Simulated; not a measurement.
# Sc_Mg in MgF2 (P4_2/mnm), charge −1, part 2 of 2

How does the lattice of MgF2 (P4_2/mnm) respond to Sc_Mg at charge −1, and which states lie at the filling edge? The model is a cell of 72 host atoms with 1 Mg taken out and 1 Sc put in.

Plane-wave PAW DFT, PBEsol; relaxation and single points of a defect supercell at fixed charge in a uniform background.

So far: The starting structure; Relaxing the atoms, PBEsol.

## (3) Single point on the relaxed structure

Level of this step: plane-wave PAW DFT, PBEsol; single point of a charged defect supercell on the structure relaxed with PBEsol; PAW set soft_1.

Defect states can disperse in a cell of this size, so the energy is taken again at a 2×2×2 shifted mesh, on the relaxed structure. This run also reports how far each state near the gap is spread.

The sampling is now a 2×2×2 shifted mesh.

Input file qm1.point/input.yaml:

```yaml
crystal:
  checkpoint: "../qm1.relax.run"
  host: checkpoint
total_charge: -1
basis:
  ecutwfc: 420
  xc_grid: 2
hamiltonian:
  xc: pbesol
  pseudopotentials: { kind: paw, paw: { folder: soft_1 }, xc_functional: pbe }
kpoints:
  mp_grid: { grid: [2, 2, 2], shift: [0.5, 0.5, 0.5] }
scf:
  occupations: { method: fermi_dirac, width: 0.01 }
  max_iter: 100
output:
  forces: true
  eigenvalues: true
  charged_corrections:
    epsilon: [2.03, 2.03, 2.06]
    static_epsilon: [5.73, 5.73, 4.84]
    defect_position: [0.5, 0.5, 0.666667]
  eigenstates: { localisation: true }
  populations: true
  band_densities: [{ bands: [v1, v1] }, { bands: [c1, c1] }]
  write_density: true
  write_potential: true
  volumetric_format: npy
checkpoint:
  read: "../qm1.relax.run"
  write: "../qm1.point.run"
  compress: false
  write_wavefunctions: false
  write_every: 100000
```

The run is started by

```console
dft run input.yaml --threads 4 --pin off --max-ram 15073MiB --backend cpu --events-out ev --progress --plain --runs-dir out
```

Numbers of over 12 decimals in the logs are rounded to 6 here.

The log of the run:

```text
[...]
crystal.checkpoint: the structure is that of <dir>, a `relax` run, at its step 5: its result, under pbesol at a charge of -1 e; 72 atoms read, 0 with a starting moment; crystal.structure_sha256 for this input is
[...]
Crystal: 72 atoms, lattice volume = 791.292 Å³
Basis set: ecut = 420 eV, 15483 PW (Γ), exchange–correlation on 128×128×128 points (8 copies of the dense FFT grid, shifted against one another)
Bands: 361, of which v1, the nominal top of the filled ones, is band 289 counted from 1 (288 counted from 0)
Symmetry: 1 space group operations
[...]
k-points: 4 of 8 (time reversal used)
[...]
Stability of the state it starts from, as read at its close in the unpolarized treatment: not read negative (Ritz values of 1 − χ₀K, real part plus size of imaginary part, from 1.0 to 1.4, by its mixing steps under no symmetry)
[...]
iter 1 solved again at ethr=1.50e-7 eV; its pass at ethr=3.10e-3 eV (dr2=8.68e-4 eV) is discarded
[...]
SCF iter   8: F=-84618.878703 eV  HF=-84618.878703 eV  |F-HF|=6.84e-10  |Δ(HF+E_count)|=   1.09e-8  Δρ=7.30e-7  dr2=4.72e-9  ethr=1.73e-11  ⟨swp⟩=10.5  Hψ=9042  notcnv=0
SCF 1 converged in 8 iterations: F = -84618.878703 eV  dr2 = 4.72e-9
[...]
SCF converged after 8 iterations
Free energy (F): -84618.878703 eV
[...]
Internal energy: -84618.878702 eV  (E = F + TS)
E sigma→0 (E₀):  -84618.878702 eV
Entropy (-TS):   -0.000001 eV (-0.000 meV/atom)
Fermi energy:    9.815545 eV
[...]
--- Forces (eV/Å), atoms counted from 1 ---
  atom   1  Mg     0.00184440     0.00139478    -0.00102224
  atom   2  Mg     0.00020921    -0.00116938     0.00361093
  [... 12 atoms left out ...]
  atom  15  F     -0.00835296    -0.00605524    -0.00825082
  [... 12 atoms left out ...]
  atom  28  F     -0.00370878    -0.00550986     0.02148216
  [... 5 atoms left out ...]
  atom  34  F      0.00460428     0.00241351    -0.02258720
  atom  35  F     -0.00074825     0.00522987    -0.00327605
  [... 12 atoms left out ...]
  atom  48  F     -0.00644450    -0.00156580     0.01958146
  [... 5 atoms left out ...]
  atom  54  F      0.00440301     0.00554496    -0.01948682
  [... 1 atom left out ...]
  atom  56  Mg    -0.00184817    -0.00171469     0.00609732
  [... 5 atoms left out ...]
  atom  62  Mg     0.00141896     0.00170928    -0.00641231
  [... 5 atoms left out ...]
  atom  68  Sc     0.00014583     0.00017613     0.00183456
  [... 2 atoms left out ...]
  atom  71  F      0.00765984     0.00648038     0.00697499
  [... 1 atom left out ...]
  max |Σ_I F_I| component: 2.89e-6 eV/Å
[...]
F Makov-Payne    = n/a  (the rows are of the electrons' constant alone; dft place-levels tells what screens the charge)
[...]
--- Band table (eV) ---
[...]
[... further k-points left out ...]
--- Löwdin populations: 72 sites ---
  site symbol       q [e]
     0     Mg      8.3756
     1     Mg      8.3734
  [... 12 atoms left out ...]
    14      F      7.6415
  [... 12 atoms left out ...]
    27      F      7.6691
  [... 5 atoms left out ...]
    33      F      7.6691
    34      F      7.7790
  [... 12 atoms left out ...]
    47      F      7.6692
  [... 5 atoms left out ...]
    53      F      7.6691
  [... 1 atom left out ...]
    55     Mg      8.3878
  [... 5 atoms left out ...]
    61     Mg      8.3879
  [... 5 atoms left out ...]
    67     Sc     10.0480
  [... 2 atoms left out ...]
    70      F      7.6415
  [... 1 atom left out ...]
  spilling = 0.004254 (of n_electrons = 578.000000)
--- Band densities, each state counted as filled ---
  window                                       electrons  max residual (eV)  cut levels
  bands: [v1, v1]                               2.000000             2.5e-9           0
  bands: [c1, c1]                               2.000000             1.1e-4           0
```

It took 99 s on 4 threads of Arm Neoverse V1, shared host; peak memory 4.9 GiB; 6.4 min of CPU time.

Under PBEsol at a 2×2×2 shifted mesh the largest force component on this structure is 0.02 eV/Å.

States next to the filling edge at the first k-point, on the run's own zero (eigenstates.tsv). The participation number counts the atoms that a state is spread over, of 72; bands count from 0.

| spin | band | energy (eV) | occupation | participation | largest share on | share |
| --- | --- | --- | --- | --- | --- | --- |
| both | 283 | 1.960 | 2.00 | 32.5 | F51 | 0.05 |
| both | 284 | 2.004 | 2.00 | 23.6 | F59 | 0.09 |
| both | 285 | 2.023 | 2.00 | 36.0 | F3 | 0.05 |
| both | 286 | 2.033 | 2.00 | 27.6 | F21 | 0.06 |
| both | 287 | 2.228 | 2.00 | 44.3 | F4 | 0.03 |
| both | 288 | 9.669 | 2.00 | 11.2 | Sc68 | 0.28 |
| both | 289 | 9.953 | 0.00 | 1.7 | Sc68 | 0.77 |
| both | 290 | 9.987 | 0.00 | 4.2 | Sc68 | 0.48 |
| both | 291 | 10.030 | 0.00 | 1.6 | Sc68 | 0.79 |
| both | 292 | 10.982 | 0.00 | 55.9 | F35 | 0.03 |
| both | 293 | 11.050 | 0.00 | 55.1 | F3 | 0.03 |

Under PBEsol at the first k-point of a 2×2×2 shifted mesh, the highest filled state is spread over 11 of 72 atoms, and the lowest empty one, 0.28 eV above it, is spread over 2 of 72 atoms.

Valence electrons by atom (Löwdin), nearest atoms first, with the excess over far atoms of the same element, which can also hold differences between inequivalent host sites (the log counts sites from 0):

| atom | distance from the centre (Å) | electrons | excess |
| --- | --- | --- | --- |
| Sc68 | 0.00 | 10.048 | - |
| F15 | 2.04 | 7.642 | -0.139 |
| F71 | 2.05 | 7.642 | -0.139 |
| F34 | 2.12 | 7.669 | -0.111 |
| F28 | 2.12 | 7.669 | -0.111 |
| F54 | 2.12 | 7.669 | -0.111 |
| F48 | 2.12 | 7.669 | -0.111 |
| Mg56 | 3.14 | 8.388 | 0.011 |

Smooth density of the highest filled band in the ab plane at fractional z = 0.667, through the centre, with atoms of Mg and F and Sc within 0.45 Å of it.

Ten steps, logarithmic in the rise over the least value, from '_' (0.00 Å⁻³) to '@' (0.35 Å⁻³), each cell a mean:
```
____......................................__________
__............__________..............______________
............____..::..__..............____..::..____
............____--++--__..............____::--::____
............____::==::__..............____......____
......______....__......::::....__________________..
....________....::::------::::..__..__________......
....__::==::__::--========--::__::--::____..........
....__::++--..::--==++****==::__::--..__............
....__..::....--==++##%%%%++__________..............
......____..::--==++##@@@@##--__....................
............::----++**%%@@@@##++==----::::..........
............::::::--::::##@@@@%%**++--::............
..................______::##@@%%**++--::..________..
............____..::..__--++##****==--::__----..__..
............__..----....::==++++====--....++==..__..
............____::::__..::----------::..__::....__..
....__________________..::::::::........________....
..__________________..........__....____............
..____::--..____............__..==++::__............
..____::--..____............__..----..__............
..______..____................____..____............
______________............____....................__
..____..........................................____
```
Columns run along a (9.3 Å), rows up along b (9.3 Å). Atoms in or near the plane, at fractional coordinates: Mg at (0.00, 0.00), F at (0.34, 0.34), F at (0.15, 0.15), Mg at (0.00, 0.50), F at (0.35, 0.85), F at (0.15, 0.65), Mg at (0.50, 0.00), F at (0.85, 0.35), F at (0.65, 0.15), Sc at (0.50, 0.50), F at (0.85, 0.85), F at (0.66, 0.66).

Smooth density of the lowest empty band in the ab plane at fractional z = 0.667, through the centre, with atoms of Mg and F and Sc within 0.45 Å of it.

Values in units of 1e-1 Å⁻³, 13 rows by 16 columns, each cell a mean:
```
0.0 0.0 0.0 0.0 0.0 0.0 0.0 0.0 0.0 0.0 0.0 0.0 0.0 0.0 0.0 0.0
0.0 0.0 0.0 0.0 0.0 0.0 0.0 0.0 0.0 0.0 0.0 0.0 0.0 0.0 0.0 0.0
0.0 0.0 0.0 0.0 0.0 0.0 0.0 0.0 0.0 0.0 0.0 0.0 0.0 0.0 0.0 0.0
0.0 0.0 0.0 0.0 0.0 0.0 0.0 0.0 0.0 0.0 0.0 0.0 0.0 0.0 0.0 0.0
0.0 0.0 0.0 0.0 0.0 0.0 0.0 0.0 0.0 0.0 0.3 0.1 0.0 0.0 0.0 0.0
0.0 0.0 0.0 0.0 0.0 0.0 0.1 0.6 2.2 0.2 0.0 0.0 0.0 0.0 0.0 0.0
0.0 0.0 0.0 0.0 0.0 0.0 0.1 4.8 6.9 0.5 0.0 0.0 0.0 0.0 0.0 0.0
0.0 0.0 0.0 0.0 0.0 0.0 0.0 0.5 0.4 0.1 0.0 0.0 0.0 0.0 0.0 0.0
0.0 0.0 0.0 0.0 0.0 0.3 0.0 0.0 0.0 0.0 0.0 0.0 0.0 0.0 0.0 0.0
0.0 0.0 0.0 0.0 0.0 0.0 0.0 0.0 0.0 0.0 0.0 0.0 0.0 0.0 0.0 0.0
0.0 0.0 0.0 0.0 0.0 0.0 0.0 0.0 0.0 0.0 0.0 0.0 0.0 0.0 0.0 0.0
0.0 0.0 0.0 0.0 0.0 0.0 0.0 0.0 0.0 0.0 0.0 0.0 0.0 0.0 0.0 0.0
0.0 0.0 0.0 0.0 0.0 0.0 0.0 0.0 0.0 0.0 0.0 0.0 0.0 0.0 0.0 0.0
```
Columns run along a (9.3 Å), rows up along b (9.3 Å). Atoms in or near the plane, at fractional coordinates: Mg at (0.00, 0.00), F at (0.34, 0.34), F at (0.15, 0.15), Mg at (0.00, 0.50), F at (0.35, 0.85), F at (0.15, 0.65), Mg at (0.50, 0.00), F at (0.85, 0.35), F at (0.65, 0.15), Sc at (0.50, 0.50), F at (0.85, 0.85), F at (0.66, 0.66).

Valence density in the ab plane at fractional z = 0.667, through the centre, with atoms of Mg and F and Sc within 0.45 Å of it. It is the smooth field of the valence electrons, not physical close to the nuclei.

Values in e/Å³, 13 rows by 16 columns, each cell a mean:
```
 6  0  0  0  0  1  0  3  6  0  0  0  0  0  0  3
 0  0  0  0  1  7  4  0  0  0  0  0  1  7  4  0
 0  0  0  0  1  4  2  0  0  0  0  0  1  4  2  0
 0  1  2  1  0  0  0  0  0  1  3  1  0  0  0  0
 0  2  9  3  0  0  0  0  0  2  9  4  0  0  0  0
 3  0  1  0  0  0  0  2  3  1  1  0  0  0  0  2
15  1  0  0  0  0  1  5  7  2  0  0  0  0  0  8
 1  0  0  0  0  2  1  1  1  0  0  0  0  2  1  1
 0  0  0  0  2  9  4  0  0  0  0  0  1  8  4  0
 0  0  0  0  0  1  1  0  0  0  0  0  0  1  1  0
 0  2  7  2  0  0  0  0  0  2  7  3  0  0  0  0
 0  1  5  2  0  0  0  0  0  1  5  2  0  0  0  0
12  1  0  0  0  0  0  6 12  1  0  0  0  0  0  6
```
Columns run along a (9.3 Å), rows up along b (9.3 Å). Atoms in or near the plane, at fractional coordinates: Mg at (0.00, 0.00), F at (0.34, 0.34), F at (0.15, 0.15), Mg at (0.00, 0.50), F at (0.35, 0.85), F at (0.15, 0.65), Mg at (0.50, 0.00), F at (0.85, 0.35), F at (0.65, 0.15), Sc at (0.50, 0.50), F at (0.85, 0.85), F at (0.66, 0.66).

From the caveats of place-levels on the PBEsol run of this state at a 2×2×2 shifted mesh, each cut to its opening words:

- charge −1: it parts from the run at its places by a charge that spreads by about 4.1 Å along one vector (1.6 Å or more is wide), by its potential at epsilon [2.03, 2.03, [...]

## (4) Summary of results

```yaml
charge: −1
total_moment: none, the run has no spin polarisation
energy_over_the_lowest_state_of_this_charge_uncorrected: 0.05 eV
energy_gained_in_the_first_finished_relaxation_of_this_state_as_set_up: 1.44 eV, from the randomly displaced start
largest_displacement_from_the_ideal_sites: 0.15 Å
neighbours_of_sc68: F 2.05, F 2.05, F 2.12, F 2.12, F 2.12, F 2.12 Å
move_of_sc68_off_its_site: 0.00 Å
highest_filled_state_at_the_first_k_point: spread over 11 of 72 atoms
lowest_empty_state_at_the_first_k_point: 0.28 eV above it, spread over 2 of 72 atoms
```

In words: At charge −1 the cell relaxes by 1.44 eV from its start (a figure that depends in part on that start) in its first finished relaxation; after the last one (PBEsol) atoms stand up to 0.15 Å from the ideal sites; at the first k-point the highest filled state is spread over 11 of 72 atoms and the lowest empty one lies 0.28 eV above it. place-levels (PBEsol) holds charge −1 at 2 μB (lowest) and 0 μB (0.02 eV over the lowest), and puts (0/−1) at 6.89 eV (with band filling) above the valence top, with a gap of 6.89 eV. Another run of this charge, with another spin or start, lies 0.05 eV lower under PBEsol at a 2×2×2 shifted mesh, a margin that sampling or further relaxation can turn. The energy fell by 1.438 eV from the randomly displaced start; against the sites as typed, F28 ends farthest off, by 0.15 Å, once the mean shift is taken out. Keep in mind: PBEsol makes the gap too small and tends to spread out bound carriers.

[Logs are printed without paths, hosts, clocks, repeated set-up lines and the standing remarks that a program may print on its own settings, such as how far it seeks lower states.]

[Hosts, paths, dates, database ids (printed as entryN), source tags and the programs' standing remarks are cut or masked in the printed files.]

[A defect's name tells the site on which it was built; relaxed atoms can leave that site.]

[For some hosts the program warned that the k-mesh of the response run may be too coarse for force constants and the static dielectric constant; such warnings are not shown here.]
